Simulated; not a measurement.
# Charge state +2 of Al_H in AlH3 (R-3c), part 2 of 2

Aim: the structure, spin and electronic states of Al_H in AlH3 (R-3c) with charge +2. The model is a cell of 64 host atoms with 1 H taken out and 1 Al put in.

Plane-wave PAW DFT, r2SCAN; relaxation and single points of a defect supercell at fixed charge in a uniform background.

So far: Starting point; Geometry, r2SCAN.

### 3. Single point on the relaxed structure

Level of this step: plane-wave PAW DFT, r2SCAN; single point of a charged defect supercell on the structure relaxed with r2SCAN.

The relaxed structure is kept and the sampling changed to a 2×2×2 shifted mesh. This run also reports how far each state near the gap is spread.

The sampling is now a 2×2×2 shifted mesh.

The input, qp2.point/input.yaml:

```yaml
crystal:
  checkpoint: "../qp2.relax.run"
  host: checkpoint
total_charge: 2
basis:
  ecutwfc: 500
  xc_grid: 2
hamiltonian:
  xc: r2scan
kpoints:
  mp_grid: { grid: [2, 2, 2], shift: [0.5, 0.5, 0.5] }
scf:
  occupations: { method: fermi_dirac, width: 0.01 }
  max_iter: 100
output:
  forces: true
  eigenvalues: true
  charged_corrections:
    epsilon: [4.62, 4.62, 4.82]
    static_epsilon: [11.29, 11.29, 13.67]
    defect_position: [0.375, 0.55869, 0.69131]
  eigenstates: { localisation: true }
  populations: true
checkpoint:
  read: "../qp2.relax.run"
  write: "../qp2.point.run"
  compress: false
  write_wavefunctions: false
  write_every: 100000
```

The run is started by

```
dft run input.yaml --threads 2 --pin off --max-ram 3768MiB --backend cpu --events-out ev --progress --plain --runs-dir out
```

Numbers of over 12 decimals in the logs are rounded to 6 here.

The program printed:

```text
[...]
crystal.checkpoint: the structure is that of <dir>, a `relax` run, at its step 15: its result, under r2scan at a charge of 2 e; 64 atoms read, 0 with a starting moment; crystal.structure_sha256 for this input is
[...]
Crystal: 64 atoms, lattice volume = 533.723 Å³
Basis set: ecut = 500 eV, 13541 PW (Γ), exchange–correlation on 144×144×144 points (8 copies of the dense FFT grid, shifted against one another)
Bands: 112, of which v1, the nominal top of the filled ones, is band 48 counted from 1 (47 counted from 0)
Symmetry: 1 space group operations
[...]
k-points: 4 of 8 (time reversal used)
[...]
SCF iter   6: F=-9946.305090 eV  HF=-9946.305090 eV  |F-HF|=5.51e-10  |Δ(HF+E_count)|=   4.04e-8  Δρ=8.90e-7  dr2=6.80e-9  dr2_τ=1.17e-10  ethr=9.78e-11  ⟨swp⟩=2.0  Hψ=1041  notcnv=0
SCF 1 converged in 6 iterations: F = -9946.305090 eV  dr2 = 6.80e-9
[...]
SCF converged after 6 iterations
Free energy (F): -9946.305090 eV
[...]
Internal energy: -9946.305090 eV  (E = F + TS)
E sigma→0 (E₀):  -9946.305090 eV
Fermi energy:    3.536922 eV
[...]
--- Forces (eV/Å), atoms counted from 1 ---
  atom   1  Al     0.00268228    -0.01072881     0.00312153
  atom   2  Al    -0.02692647    -0.00211185    -0.00747671
  [... 10 atoms left out ...]
  atom  13  H     -0.07801186    -0.06006260    -0.04701737
  [... 9 atoms left out ...]
  atom  23  H      0.02469389     0.09146216    -0.07798570
  [... 1 atom left out ...]
  atom  25  Al    -0.03725722     0.03395195     0.01642560
  [... 2 atoms left out ...]
  atom  28  Al     0.03148096     0.01837550     0.16408579
  atom  29  H     -0.08520977     0.03115012     0.09795368
  [... 1 atom left out ...]
  atom  31  H      0.03413574     0.07561051     0.01121748
  atom  32  H      0.07571410    -0.02644626    -0.02088982
  [... 10 atoms left out ...]
  atom  43  H     -0.02116500    -0.06742155    -0.00520987
  [... 12 atoms left out ...]
  atom  56  H      0.08491697     0.04854506     0.03253734
  [... 1 atom left out ...]
  atom  58  Al    -0.01434690     0.06084497    -0.03056232
  [... 6 atoms left out ...]
  max |Σ_I F_I| component: 3.95e-4 eV/Å
[...]
F Makov-Payne    = n/a  (the rows are of the electrons' constant alone; dft place-levels tells what screens the charge)
[...]
--- Band table (eV) ---
[...]
[... further k-points left out ...]
--- Löwdin populations: 64 sites ---
  site symbol       q [e]
     0     Al      2.1400
     1     Al      2.1401
  [... 10 atoms left out ...]
    12      H      1.2307
  [... 9 atoms left out ...]
    22      H      1.2337
  [... 1 atom left out ...]
    24     Al      2.2675
  [... 2 atoms left out ...]
    27     Al      2.4786
    28      H      1.2258
  [... 1 atom left out ...]
    30      H      1.1856
    31      H      1.2293
  [... 10 atoms left out ...]
    42      H      1.2245
  [... 12 atoms left out ...]
    55      H      1.2385
  [... 1 atom left out ...]
    57     Al      2.3001
  [... 6 atoms left out ...]
  spilling = 0.009807 (of n_electrons = 96.000000)
```

Elapsed: 60 s, on 2 threads of Intel Xeon Platinum 8259CL at 2.50GHz (Skylake/Cascade Lake), shared host; peak memory 1.4 GiB.

Under r2SCAN at a 2×2×2 shifted mesh the largest force component on this structure is 0.16 eV/Å, so it isn't at rest in these settings.

From eigenstates.tsv, first k-point; energies on the run's zero. The participation number counts the atoms that a state is spread over, of 64; bands count from 0.

| spin | band | energy (eV) | occupation | participation | largest share on | share |
| --- | --- | --- | --- | --- | --- | --- |
| both | 42 | 0.616 | 2.00 | 37.9 | H32 | 0.06 |
| both | 43 | 0.674 | 2.00 | 32.5 | H24 | 0.08 |
| both | 44 | 0.780 | 2.00 | 27.7 | H36 | 0.10 |
| both | 45 | 1.051 | 2.00 | 28.3 | H53 | 0.08 |
| both | 46 | 1.099 | 2.00 | 26.1 | H14 | 0.07 |
| both | 47 | 2.317 | 2.00 | 12.5 | Al28 | 0.21 |
| both | 48 | 4.669 | 0.00 | 44.8 | Al25 | 0.04 |
| both | 49 | 5.209 | 0.00 | 41.9 | Al28 | 0.07 |
| both | 50 | 5.490 | 0.00 | 53.9 | Al58 | 0.04 |
| both | 51 | 5.605 | 0.00 | 57.3 | Al41 | 0.03 |
| both | 52 | 5.851 | 0.00 | 51.7 | H5 | 0.04 |

Under r2SCAN at the first k-point of a 2×2×2 shifted mesh, the highest filled state is spread over 12 of 64 atoms, and the lowest empty one, 2.35 eV above it, is spread over 45 of 64 atoms.

Valence electrons by atom (Löwdin), nearest atoms first, with the excess over far atoms of the same element, which can also hold differences between inequivalent host sites (the log counts sites from 0):

| atom | distance from the centre (Å) | electrons | excess |
| --- | --- | --- | --- |
| Al28 | 1.54 | 2.479 | 0.335 |
| Al58 | 1.65 | 2.300 | 0.156 |
| Al25 | 1.75 | 2.268 | 0.124 |
| H23 | 2.34 | 1.234 | -0.003 |
| H29 | 2.37 | 1.226 | -0.011 |
| H56 | 2.38 | 1.239 | 0.001 |
| H31 | 2.39 | 1.186 | -0.052 |
| H32 | 2.44 | 1.229 | -0.008 |

From the caveats of place-levels on the r2SCAN run of this state at a 2×2×2 shifted mesh, each cut to its opening words:

- charge +2: how wide its charge is, is not read beside other atoms or cores, and a band state would take no correction
- charge +2: its alignment with the host at atomic sites is doubtful: the cell is too small to show whether the defect's potential has decayed: take a larger one
- charge +2: its alignment with the host at atomic sites is doubtful: the bonds of the host's hydrogens, which are not read, differ in the charged cell from the host's by [...]
- charge +2: the host's ions (past the first shell or, of a walk that freed a part, those that it held) aren't shown at rest: they stand up to 0.269 Å off their sites, 0.42 [...]
- charge +2: its sublattices stand up to 0.0367 Å off the host's, which by the two runs' forces adds about +0.07 eV to its energy against the host's, and moves the band [...]

### 4. Results

```
charge                                                                 : +2
total moment                                                           : none, the run has no spin polarisation
energy gained in the first finished relaxation of this state as set up : 16.11 eV, from the randomly displaced start
largest displacement from the ideal sites                              : 1.53 Å
neighbours of Al28                                                     : H 1.75, H 1.76, H 1.81, H 1.84, H 1.94, Al 2.58 Å
correction by place-levels, image charge and alignment (r2SCAN)        : 1.39 eV
move of Al28 off its site                                              : 1.53 Å
highest filled state at the first k-point                              : spread over 12 of 64 atoms
lowest empty state at the first k-point                                : 2.35 eV above it, spread over 45 of 64 atoms
```

In words: At charge +2 the cell relaxes by 16.11 eV from its start (a figure that depends in part on that start) in its first finished relaxation; after the last one (r2SCAN) atoms stand up to 1.53 Å from the ideal sites; at the first k-point the highest filled state is spread over 12 of 64 atoms and the lowest empty one lies 2.35 eV above it. place-levels (r2SCAN) holds charge +2 at 0 μB, and puts (+2/+1) at 3.08 eV (with band filling) (no change of the lowest state) above the valence top, with a gap of 3.04 eV. The energy fell by 16.107 eV from the randomly displaced start; against the sites as typed, Al28 ends farthest off, by 1.53 Å, once the mean shift is taken out. Al28 ends 1.54 Å from where it was put, so the defect's name tells the start alone. What this leaves open: the images are only 8.9 Å apart; r2SCAN makes the gap too small and tends to spread out bound carriers; force components of up to 0.16 eV/Å remain in a run at the final settings.

[Logs are printed without paths, hosts, clocks, repeated set-up lines and the standing remarks that a program may print on its own settings, such as how far it seeks lower states.]

[Hosts, paths, dates, database ids (printed as entryN), source tags and the programs' standing remarks are cut or masked in the printed files.]

[A defect's name tells the site on which it was built; relaxed atoms can leave that site.]

[For some hosts the program warned that the k-mesh of the response run may be too coarse for force constants and the static dielectric constant; such warnings are not shown here.]
